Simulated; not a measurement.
Entries from a set of simulations; values are calculated unless marked as measured.

```xyz
4
Lattice="1.983 1.145 7.210 -1.983 1.145 7.210 0.000 -2.289 7.210" Properties=species:S:1:pos:R:3 pbc="T T T" subject="BaHfP2 (model structure): optical spectrum from first principles" method="DFT, PBE, plane-wave PAW, default files, scalar-relativistic, independent-particle optical response without local fields (and 2 further levels or steps)" program="unnamed code" settings_of_one_run="response mesh 12×12×12, line width 0.1 eV, carrier damping 0.1 eV, cutoff 420 eV, Fermi-Dirac occupations, smearing width 0.05 eV, geometry relaxed" cost="3 runs, 2.5 min in all on 4 threads of AMD EPYC 9R45, shared host (the runs of this entry)" notes="The structure was built from a prototype and need not be the compound’s stable phase. The program’s warnings: optics on partly filled bands. The Fermi-Dirac width of 0.05 eV acts as an electron temperature of 580 K in the carriers’ term. In the base run ε includes the program’s bounded estimate of what the bands above those summed add. Along x the bare Drude plasma energy is 2.3 eV; Re ε first rises through zero at 0.49 eV, far lower, because interband transitions screen the carriers. Im ε is 12 there, so the loss peak at that energy is weak. Spin-orbit coupling is left out although heavy atoms are present." gap_on_the_path="0 eV" main_peak_of_the_optical_conductivity_above_1_ev_first_axis="4.89 eV" drude_plasma_energy_first_axis="2.31 eV"
Hf    0.000    0.000   10.814
Ba    0.000    0.000    0.000
P     0.000    0.000   16.615
P     0.000    0.000    5.014
```

[Logs are printed without paths, hosts, clocks, repeated set-up lines and the standing remarks that a program may print on its own settings, such as how far it seeks lower states.]

[Hosts, paths, dates, database ids (printed as entryN), source tags and the programs' standing remarks are cut or masked in the printed files.]
